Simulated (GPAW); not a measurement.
# Trilayer T-SnS2: surface electronic structure, part 2 of 3

Wanted: the bands by layer, the work function or ionisation potential, and valence spectra of trilayer T-SnS2. Spin–orbit coupling is left out of the bands unless a step names it.

GPAW 26.7.0; DFT, PBEsol, PAW datasets of GPAW, plane waves, scalar-relativistic.

So far, gap on the k-mesh (eV): step 2 (relaxing the atoms) 1.47.

**3. Bands by layer**

This is the main run. States are solved along the surface zone's path and weighed by where they lie along the normal, since photoemission sees the top layers.

Input file run.py:

```python
import json
import numpy as np
from ase import Atoms
from ase.parallel import paropen
from gpaw import GPAW, PW, FermiDirac, Mixer, MixerDif, setup_paths

setup_paths.insert(0, '.')
atoms = Atoms(['S', 'Sn', 'S', 'S', 'Sn', 'S', 'S', 'Sn', 'S'],
              cell=[[3.639, 0.0, 0.0], [-1.8195, 3.151466, 0.0], [0.0, 0.0, 29.67]],
              scaled_positions=[[0.333334, 0.666666, 0.747534], [-0.0, 0.0, 0.697858], [0.666666, 0.333334, 0.64812], [0.333333, 0.666667, 0.549685], [0.0, 0.0, 0.5], [0.666667, 0.333333, 0.450315], [0.333334, 0.666666, 0.35188], [0.0, -0.0, 0.302142], [0.666666, 0.333334, 0.252466]],
              pbc=(True, True, True))
params = dict(mode=PW(420),
              xc='PBEsol',
              kpts={'size': (12, 12, 1), 'gamma': True},
              occupations=FermiDirac(0.02),
              nbands=-12,
              maxiter=200,
              txt='gs.txt',
              mixer=Mixer(0.05, 8, 80))
atoms.calc = calc = GPAW(**params)
atoms.get_potential_energy()
ef = calc.get_fermi_level()
nk, ns = len(calc.get_ibz_k_points()), calc.get_number_of_spins()
out = dict(free=atoms.get_potential_energy(force_consistent=True), ef=ef, nel=calc.get_number_of_electrons(), cell=atoms.cell[:], frac=atoms.get_scaled_positions(wrap=False),
           eig=[[calc.get_eigenvalues(k, s) for k in range(nk)] for s in range(ns)], forces=atoms.get_forces(apply_constraint=False))
out['v'] = calc.get_electrostatic_potential().mean(axis=(0, 1))
out['site_potential'] = calc.get_atomic_electrostatic_potentials()
dos = calc.dos(shift_fermi_level=False)
e = ef + np.arange(-30, 12, 0.05)
out['e'], out['dos'] = e - ef, dos.raw_dos(e, width=0.12)
kpts = [[0.333333, 0.333333, 0.0], [0.316667, 0.316667, 0.0], [0.3, 0.3, 0.0], [0.283333, 0.283333, 0.0], ..., [0.35, 0.3, 0.0]]  # list cut here
bands = calc.fixed_density(kpts=kpts, symmetry='off', txt='bands.txt', convergence={'bands': -3})
out['band_e'] = [[bands.get_eigenvalues(k, s) for k in range(len(kpts))] for s in range(ns)]
bands.write('bands.gpw', mode='all')
with paropen('out.json', 'w') as f:
    json.dump(out, f, default=lambda a: a.tolist())
```

Command:

```sh
gpaw-setup -f PBEsol S > setup.log
gpaw-setup -f PBEsol Sn > setup.log
OMP_NUM_THREADS=1 mpirun -n 4 gpaw python run.py > run.log
```

Numbers of over 12 decimals in the logs are rounded to 6 here.

Output:

```text
__  _  _
 | _ |_)|_||  |
 |__||  | ||/\| - 26.7.0

units:  Angstrom and eV
cores:  4
OpenMP: True

Versions:

Paths:

Git-hashes:

OMP_NUM_THREADS: 1

Environment variables:
  GPAW_CPUPY:          False
  GPAW_DEBUG:          False
  GPAW_MPI_BACKEND:    cgpaw
  GPAW_MPI_OPTIONS:    None
  GPAW_NO_C_EXTENSION: False
  GPAW_NO_GPU_MPI:     False
  GPAW_TRACE:          False
  GPAW_USE_GPUS:       False

Input parameters:
  mode=PW(ecut=420.0),
  kpts=MonkhorstPack(size=(12, 12, 1), gamma=True),
  maxiter=200,
  mixer=Pulay(name='pulay', nmaxold=8, beta=0.05, weight=80, sigma=0.015, g_ss=None),
  nbands=-12,
  occupations=Occupations(name='fermi-dirac', width=0.02, fixmagmom=False),
  xc=XC(name='PBEsol')

Diagonalizing LCAO Hamiltonian
Converting LCAO to pw mode

         S

       Sn
            S

         S

       Sn
            S

         S

       Sn

            S

Atoms  # Å, Bohr magnetons
|   | symbol |         x |        y |         z |    initial magnetic moments |
|---|--------|-----------|----------|-----------|-----------------------------|
| 0 |      S |  0.000004 | 2.100975 | 22.179334 | ( 0.0000,  0.0000,  0.0000) |
| 1 |     Sn |  0.000000 | 0.000000 | 20.705447 | ( 0.0000,  0.0000,  0.0000) |
| 2 |      S |  1.819496 | 1.050491 | 19.229720 | ( 0.0000,  0.0000,  0.0000) |
| 3 |      S | -0.000002 | 2.100978 | 16.309154 | ( 0.0000,  0.0000,  0.0000) |
| 4 |     Sn |  0.000000 | 0.000000 | 14.835000 | ( 0.0000,  0.0000,  0.0000) |
| 5 |      S |  1.819502 | 1.050488 | 13.360846 | ( 0.0000,  0.0000,  0.0000) |
| 6 |      S |  0.000004 | 2.100975 | 10.440280 | ( 0.0000,  0.0000,  0.0000) |
| 7 |     Sn |  0.000000 | 0.000000 |  8.964553 | ( 0.0000,  0.0000,  0.0000) |
| 8 |      S |  1.819496 | 1.050491 |  7.490666 | ( 0.0000,  0.0000,  0.0000) |

Unit cell  # Å
| periodic |         x |        y |         z |   lengths |     angles |
|----------|-----------|----------|-----------|-----------|------------|
|      yes |  3.639000 | 0.000000 |  0.000000 |  3.639000 |  90.000000 |
|      yes | -1.819500 | 3.151466 |  0.000000 |  3.639000 |  90.000000 |
|      yes |  0.000000 | 0.000000 | 29.670000 | 29.670000 | 120.000003 |

Number of symmetries: 2
Symmetry operations  # r_c * U_cc + t_c -> r_c
|   | kind |            matrix            |
|---|------|------------------------------|
| 0 |  E   |  1, 0, 0,  0, 1, 0,  0, 0, 1 |
| 1 |  i   | -1, 0, 0,  0,-1, 0,  0, 0,-1 |

BZ-sampling:
  Number of BZ points: 144
  Number of IBZ points: 74

  Monkhorst-Pack size: [12, 12, 1]
  Monkhorst-Pack shift: [0.041667, 0.041667, 0.0]

K-points  # in reciprocal-cell coordinates
|     |                                coordinates |     weight |
|-----|--------------------------------------------|------------|
|   0 | ( -0.00000000,  -0.00000000,   0.00000000) | 0.00694444 |
|   1 | ( -0.00000000,   0.08333333,   0.00000000) | 0.01388889 |
|   2 | ( -0.00000000,   0.16666667,   0.00000000) | 0.01388889 |
|   3 | ( -0.00000000,   0.25000000,   0.00000000) | 0.01388889 |
|   4 | ( -0.00000000,   0.33333333,   0.00000000) | 0.01388889 |
|   5 | ( -0.00000000,   0.41666667,   0.00000000) | 0.01388889 |
|   6 | ( -0.00000000,   0.50000000,   0.00000000) | 0.00694444 |
|   7 | (  0.08333333,  -0.41666667,   0.00000000) | 0.01388889 |
|   8 | (  0.08333333,  -0.33333333,   0.00000000) | 0.01388889 |
|   9 | (  0.08333333,  -0.25000000,   0.00000000) | 0.01388889 |
| ... |                                            |            |
|  73 | (  0.50000000,   0.50000000,   0.00000000) | 0.00694444 |

Plane wave coefficients: 6720
Cutoff: 420.0 eV

Spin-components: 1 (collinear spins)
Bands:           51
Projectors:      48
Spin-degeneracy: 2
Datatype:        complex128

  Storage: CPU
  Wave functions: 395_092_512 bytes (98_773_128 per core)
  Projectors: 224_660_448 bytes (56_165_112 per core)

Parallelization:
  kpt:    4
  domain: 1
  band:   1

Density:
  Valence electrons: 78.0
  Components: 1
  Grid points: [ 18  18 144]
  Charge: 0.0  # |e|

Potential:
  Grid points: [ 18  18 144]

species:
  S:
    name:    Sulfur
    Z:       16.0
    valence: 6
    core:    10
    charge:  0.0  # [|e|]
    compensation charges:
      type: gauss
      rc: 0.24  # [Å]
      lmax: 2
    cutoffs:
      filter: 1.77  # [Å]
      core: 1.66  # [Å]
    projectors
    | kind |    occ | energy [eV] | rcut [Å] |
    |------|--------|-------------|----------|
    |   3s |  2.000 |     -17.192 |    0.974 |
    |   3p |  4.000 |      -6.978 |    0.979 |
    |    s |        |      10.020 |    0.974 |
    |    p |        |      20.234 |    0.979 |
    |    d |        |       0.000 |    0.900 |

    Using partial waves for S as LCAO basis

  Sn:
    name:    Tin
    Z:       50.0
    valence: 14
    core:    36
    charge:  0.0  # [|e|]
    compensation charges:
      type: gauss
      rc: 0.38  # [Å]
      lmax: 2
    cutoffs:
      filter: 2.23  # [Å]
      core: 2.35  # [Å]
    projectors
    | kind |    occ | energy [eV] | rcut [Å] |
    |------|--------|-------------|----------|
    |   5s |  2.000 |     -10.584 |    1.201 |
    |   5p |  2.000 |      -3.711 |    1.270 |
    |   4d | 10.000 |     -25.798 |    1.185 |
    |    s |        |      16.628 |    1.201 |
    |    p |        |      23.501 |    1.270 |
    |    d |        |       1.413 |    1.185 |

    Using partial waves for Sn as LCAO basis

Reference energy: -568848.906015  # eV

eigensolver:
  PPCG
  Converge bands: occupied
  niter=2

density mixing:
  Pulay-Mixer
  Linear mixing parameters: 0.05
  Old densities: 8
  Fourier metric: weight=80, sigma=0.015

occupation numbers:
  Fermi-Dirac:
    width: 0.0200  # eV

poisson solver:
  ecut: 3360.0  # eV

xc functional:
  name: PBEsol with 2 nearest neighbor stencil

Initialization done in: 5.417 s

convergence criteria:
- Maximum [total energy] change in last 3 cyles: 0.0005 eV / valence electron
- Maximum integral of absolute [dens]ity change: 0.0001 electrons / valence electron
- Maximum integral of absolute [eigenst]ate change: 4e-08 eV^2 / valence electron
maximum number of iterations: 200

SCF iterations
|iter     |     time |      energy | eigst |  dens |
|---------|----------|-------------|-------|-------|
|iter:   1|       0s |  -44.194293 | +0.23 |       |
|iter:   2|       8s |  -44.077949 | -1.19 | -1.14 |
|iter:   3|      17s |  -43.510307 | -1.95 | -1.21 |
|iter:   4|      25s |  -43.226776 | -1.35 | -1.33 |
|iter:   5|      33s |  -43.090975 | -1.87 | -1.63 |
|iter:   6|      41s |  -43.151221 | -2.24 | -1.77 |
|iter:   7|      49s |  -43.085867 | -2.67 | -1.95 |
|iter:   8|      57s |  -43.074924 | -3.38 | -2.38 |
|iter:   9|      65s |  -43.074161c| -3.93 | -2.85 |
|iter:  10|      73s |  -43.074298c| -5.16 | -3.14 |
|iter:  11|      82s |  -43.074185c| -4.84 | -3.12 |
|iter:  12|      90s |  -43.074177c| -5.90 | -3.66 |
|iter:  13|      98s |  -43.074185c| -6.42 | -3.80 |
|iter:  14|     107s |  -43.074186c| -6.78 | -4.01c|
|iter:  15|     115s |  -43.074189c| -7.18 | -4.14c|
|iter:  16|     123s |  -43.074189c| -7.75c| -4.48c|

Converged in 16 steps
SCF loop duration: 131.534 s (8.221 s/step)
Energy contributions relative to reference atoms: (reference = -568848.906015)

Energy contributions:
  Kinetic:          61.885464
  Coulomb:         -56.802783
  Zero:              0.171435
  External:          0.000000
  Xc:              -48.328305
  Entropy:          -0.000000
  Spinorbit:         0.000000
  ----------------------------
  Free energy:     -43.074189
  Extrapolated:    -43.074189

dipole moment: (-18.184271, -31.496076, 0.000068)  # |e|*Ang

Fermi level: 0.891
Eigenvalues  # (at kpt = [-0.000, -0.000, 0.000])
| band index |      eig [eV] | occ [0-2] |
|------------|---------------|-----------|
|          0 |       -20.751 |     2.000 |
|        ... |               |           |
|         31 |        -0.530 |     2.000 |
|         32 |        -0.228 |     2.000 |
|         33 |        -0.208 |     2.000 |
|         34 |        -0.208 |     2.000 |
|         35 |        -0.148 |     2.000 |
|         36 |        -0.148 |     2.000 |
|         37 |        -0.106 |     2.000 |
|         38 |        -0.106 |     2.000 |
|         39 |         2.145 |     0.000 |
|         40 |         2.586 |     0.000 |
|         41 |         3.022 |     0.000 |
|         42 |         3.660 |     0.000 |
|         43 |         3.696 |     0.000 |
|         44 |         3.716 |     0.000 |
|         45 |         5.249 |     0.000 |
|         46 |         5.249 |     0.000 |
|        ... |               |           |
|         50 |         5.440 |     0.000 |

Gap: 1.472 eV
Transition (v -> c):
  (s=0, k=24, n=38, [0.17, -0.00, 0.00]) -> (s=0, k=73, n=39, [0.50, 0.50, 0.00])
Direct/indirect transitions are different
Direct gap: 1.694 eV
Transition at: (s=0, k=73, n=38, [0.50, 0.50, 0.00])

Forces  # eV/Ang
|        x |        y |        z |
|----------|----------|----------|
| -0.00002 |  0.00001 |  0.01217 |  # S    0
|  0.00000 | -0.00000 |  0.01049 |  # Sn   1
|  0.00002 | -0.00001 |  0.02362 |  # S    2
|  0.00001 | -0.00000 | -0.00387 |  # S    3
|  0.00000 |  0.00000 |  0.00000 |  # Sn   4
| -0.00001 |  0.00000 |  0.00387 |  # S    5
| -0.00002 |  0.00001 | -0.02362 |  # S    6
| -0.00000 |  0.00000 | -0.01049 |  # Sn   7
|  0.00002 | -0.00001 | -0.01217 |  # S    8

Force computation time: 0.978  # s

timing:  # [seconds]
  Total:  625.262  # ━━━━━━━━━━━━━━━━━━━━━━━━━━━━━━━━━━━━━━━━━━━━━━━━━━━━━━━━
  Init:     5.022  # ╸
  SCF:    131.534  # ━━━━━━━━━━━━
  Forces:   0.978  #

Max RSS: 527.051  # MiB
```

Wall time 10 min (4 MPI ranks of Intel Xeon Platinum 8488C (Sapphire Rapids), shared host); 42 min of CPU time.

Numbers from this step:

```yaml
free_energy: -43.07 eV
fermi_energy: 0.8913 eV
gap_on_the_k_mesh: 1.472 eV
ionisation_potential_upper_face: 6.689 eV
upper_vacuum_level_less_the_lowest_empty_level_kohn_sham_affinity: 5.218 eV
ionisation_potential_lower_face: 6.689 eV
```

A(k,E), total over k along the path and E. Zero: valence-band maximum.

Values in eV⁻¹, 12 rows by 16 columns, each cell a mean:
```
0.8 1.1 1.2 1.6 3.4 2.9 2.1 2.3 2.7 2.4 2.4 2.3 2.2 2.3 1.0 0.8
0.3 0.3 0.3 0.4 0.7 1.9 2.5 2.5 1.2 0.5 0.4 0.6 0.7 0.4 0.2 0.3
1.8 2.0 2.3 2.3 2.3 2.4 2.1 2.3 2.4 2.0 0.8 0.3 0.3 0.4 1.5 1.8
0.9 0.7 0.5 0.4 0.3 0.5 1.1 0.7 0.4 0.8 2.0 2.3 2.1 2.3 1.3 0.9
0.3 0.3 0.4 0.4 0.5 0.7 0.9 0.8 0.7 0.6 0.6 0.7 0.9 0.5 0.3 0.3
2.5 2.6 2.7 3.0 4.6 6.2 8.7 7.2 4.4 3.9 4.0 3.9 3.8 3.3 2.6 2.5
2.8 2.6 3.2 4.4 3.9 5.6 3.6 5.0 6.0 4.1 2.2 2.0 2.1 2.3 2.8 2.8
0.8 2.1 2.7 2.4 4.1 1.4 0.6 0.8 2.5 3.1 4.2 4.4 4.4 3.6 2.1 0.8
4.8 3.7 3.4 3.5 0.9 0.3 0.2 0.2 0.5 2.1 1.6 0.9 0.9 1.9 3.5 4.8
2.8 2.6 1.8 0.6 0.5 0.8 0.9 0.9 0.7 0.5 1.6 2.3 2.2 2.3 2.7 2.8
0.3 0.4 0.6 1.9 2.2 1.8 1.7 1.8 2.0 2.2 1.0 0.5 0.7 0.6 0.4 0.3
0.6 1.6 2.2 0.8 0.3 0.2 0.2 0.2 0.2 0.4 1.8 2.1 1.4 1.3 1.0 0.6
```
Columns: k along the path (Å⁻¹) from 0 to 2.72; rows upwards: E (eV) from -6.82 to 5.36.

A(k,E), top over k along the path and E. Zero: valence-band maximum.

Ten even steps from '0' (0.03 eV⁻¹) to '9' (2.21 eV⁻¹), each cell a mean:
```
011111245433333212211110121100
000000001320001332222233200000
000000000022222100000000000000
000000001111221100000000000000
112223333332222332100000000111
111111000012221001221000012221
000000000000000000012322221000
000000000000000000000112100000
000000000000000000000000000000
000011111234543332221111100000
333332345668996433344444543333
332223454465457753222222223333
111223322531113455421111100111
000221125200000222355544432000
012212352000000022112223343310
443333410000000002210000013344
654332100000000000122100001356
112110000000000000002222223211
000000011222222221000011110000
000000232111111122210000000000
000023100000000000132000000000
012320000000000000002322221110
```
Columns: k along the path (Å⁻¹) from 0 to 2.72; rows upwards: E (eV) from -6.82 to 5.36.

A(k,E), middle over k along the path and E. Zero: valence-band maximum.

Values in eV⁻¹, 12 rows by 16 columns, each cell a mean:
```
0.26 0.33 0.37 0.50 0.99 0.86 0.72 0.69 0.81 0.73 0.71 0.67 0.65 0.70 0.32 0.25
0.09 0.09 0.10 0.12 0.21 0.64 0.83 0.81 0.38 0.17 0.14 0.20 0.24 0.11 0.07 0.09
0.47 0.57 0.69 0.73 0.73 0.72 0.65 0.69 0.73 0.60 0.25 0.10 0.09 0.13 0.43 0.47
0.32 0.24 0.14 0.11 0.10 0.15 0.33 0.22 0.12 0.28 0.62 0.71 0.68 0.70 0.40 0.32
0.10 0.10 0.11 0.14 0.18 0.23 0.30 0.27 0.22 0.19 0.18 0.22 0.26 0.15 0.10 0.10
0.72 0.77 0.78 0.87 1.39 1.97 2.79 2.30 1.42 1.22 1.18 1.14 1.08 0.92 0.73 0.72
0.75 0.70 0.90 1.32 1.17 1.62 1.03 1.46 1.74 1.17 0.66 0.60 0.64 0.73 0.80 0.76
0.24 0.65 0.83 0.74 1.24 0.45 0.19 0.26 0.77 1.00 1.28 1.30 1.30 1.04 0.63 0.24
1.47 1.15 1.02 1.07 0.31 0.09 0.07 0.07 0.17 0.64 0.50 0.31 0.28 0.61 1.07 1.46
0.91 0.83 0.60 0.18 0.16 0.27 0.30 0.29 0.21 0.17 0.51 0.72 0.66 0.71 0.85 0.92
0.10 0.11 0.17 0.58 0.64 0.49 0.44 0.46 0.57 0.66 0.32 0.17 0.23 0.19 0.13 0.10
0.20 0.52 0.71 0.27 0.09 0.07 0.07 0.07 0.07 0.14 0.57 0.67 0.45 0.40 0.30 0.19
```
Columns: k along the path (Å⁻¹) from 0 to 2.72; rows upwards: E (eV) from -6.82 to 5.36.

Peaks of A(k,E) at the labelled points: for each region the eleven nearest the zero at most, each over 6 % of that point's highest, and the highest may be left out; weight and spread sum the levels within three half widths or 0.3 eV, so near peaks share levels. Peaks of the spectral function, the first 40 of 64 rows:

```
point  weight on  E (eV)  A (1/eV)  weight near the peak  rms spread of levels (eV)
    K      total    -3.6     7.927                     9                      0.247
    K      total   -1.16     4.144                     4                      0.204
    K      total   -0.78     4.592                     6                      0.321
    K      total   -0.42     4.199                     4                      0.189
    K      total    2.22     2.131                     2                      0.194
    K      total    2.58     2.342                     3                      0.316
    K      total    2.96     2.128                     2                      0.193
    K        top   -3.74     1.814                 1.908                      0.229
    K        top   -1.14     0.757                 0.908                      0.194
    K        top   -0.78     1.167                 1.214                      0.282
    K        top     2.6     0.652                 0.663                      0.275
    K     middle   -3.94     2.087                 2.363                       0.21
    K     middle   -3.56     2.569                 2.813                      0.269
    K     middle   -1.18      1.41                 0.841                      0.083
    K     middle    -0.4     1.447                 0.871                      0.076
    K     middle     2.2      0.78                 0.452                      0.048
    K     middle    2.98     0.774                  0.45                      0.048
    Γ      total   -5.46     2.086                     2                      0.193
    Γ      total    -5.1     2.281                     3                      0.327
    Γ      total    -4.7      2.06                     2                      0.208
    Γ      total   -1.62     2.308                     1                          0
    Γ      total   -0.56     12.18                    14                      0.249
    Γ      total    -0.2     12.79                    13                      0.202
    Γ      total    2.16     2.196                     2                      0.221
    Γ      total    2.58     2.427                     3                      0.358
    Γ      total       3     2.459                     2                      0.218
    Γ      total    3.68     5.053                     3                      0.023
    Γ      total    5.26      4.66                     3                      0.047
    Γ        top    -5.1     0.654                 0.684                      0.286
    Γ        top   -4.72      0.45                 0.533                      0.201
    Γ        top    -1.6     0.422                 0.168                          0
    Γ        top   -0.54     2.424                 2.818                      0.264
    Γ        top    -0.2     2.508                 2.521                      0.198
    Γ        top    2.16     0.495                 0.552                      0.214
    Γ        top    2.58     0.709                 0.717                      0.316
    Γ        top       3     0.486                 0.508                      0.204
    Γ        top    3.68     1.106                 0.655                      0.019
    Γ        top    5.28     1.128                 0.735                       0.05
    Γ     middle   -5.48     0.747                 0.446                      0.061
    Γ     middle   -4.68     0.714                  0.42                      0.068
```

The planar mean, electrostatic potential oscillates, so the rows of the table below give means over windows of 1 Å about each position, cut where the curve ends. Its maxima inside the range that stand out by 2 % of the span (Å: eV): 8.1: -4.36, 9.8: -4.34, 12.0: 5.94, 14.0: -4.37, 15.7: -4.37, 17.7: 5.94, 19.9: -4.34, 21.5: -4.36. Its minima: 7.5: -12.8, 9.0: -15.8, 10.4: -12.8, 13.4: -12.8, 14.8: -15.8, 16.3: -12.8, 19.3: -12.8, 20.7: -15.8, 22.1: -12.8.

From the valence-band maximum. Table of planar mean, electrostatic potential by z; means over each step:

```
z (Å)  planar mean, electrostatic potential (eV)
    0                                       6.69
    1                                       6.69
    2                                       6.69
    3                                       6.69
    4                                       6.69
    5                                       6.67
    6                                       6.13
    7                                      -2.70
    8                                      -7.38
    9                                      -12.5
   10                                      -7.68
   11                                      -1.49
   12                                       5.46
   13                                      -4.87
   14                                      -7.07
   15                                      -12.1
   16                                      -8.32
   17                                      0.636
   18                                       5.19
   19                                      -6.64
   20                                      -7.33
   21                                      -11.1
   22                                      -8.66
   23                                       2.41
   24                                       6.49
   25                                       6.68
   26                                       6.69
   27                                       6.69
   28                                       6.69
   29                                       6.69
```

(Part 2 of 3 ends here.)

[Logs are printed without paths, hosts, clocks, repeated set-up lines and the standing remarks that a program may print on its own settings, such as how far it seeks lower states.]

[Hosts, paths, dates, database ids (printed as entryN), source tags and the programs' standing remarks are cut or masked in the printed files.]

[Maps of the electrostatic potential energy from the unnamed code leave out the sawtooth potential of an applied field or a dipole correction, so their vacuum need not be flat; work functions include it.]
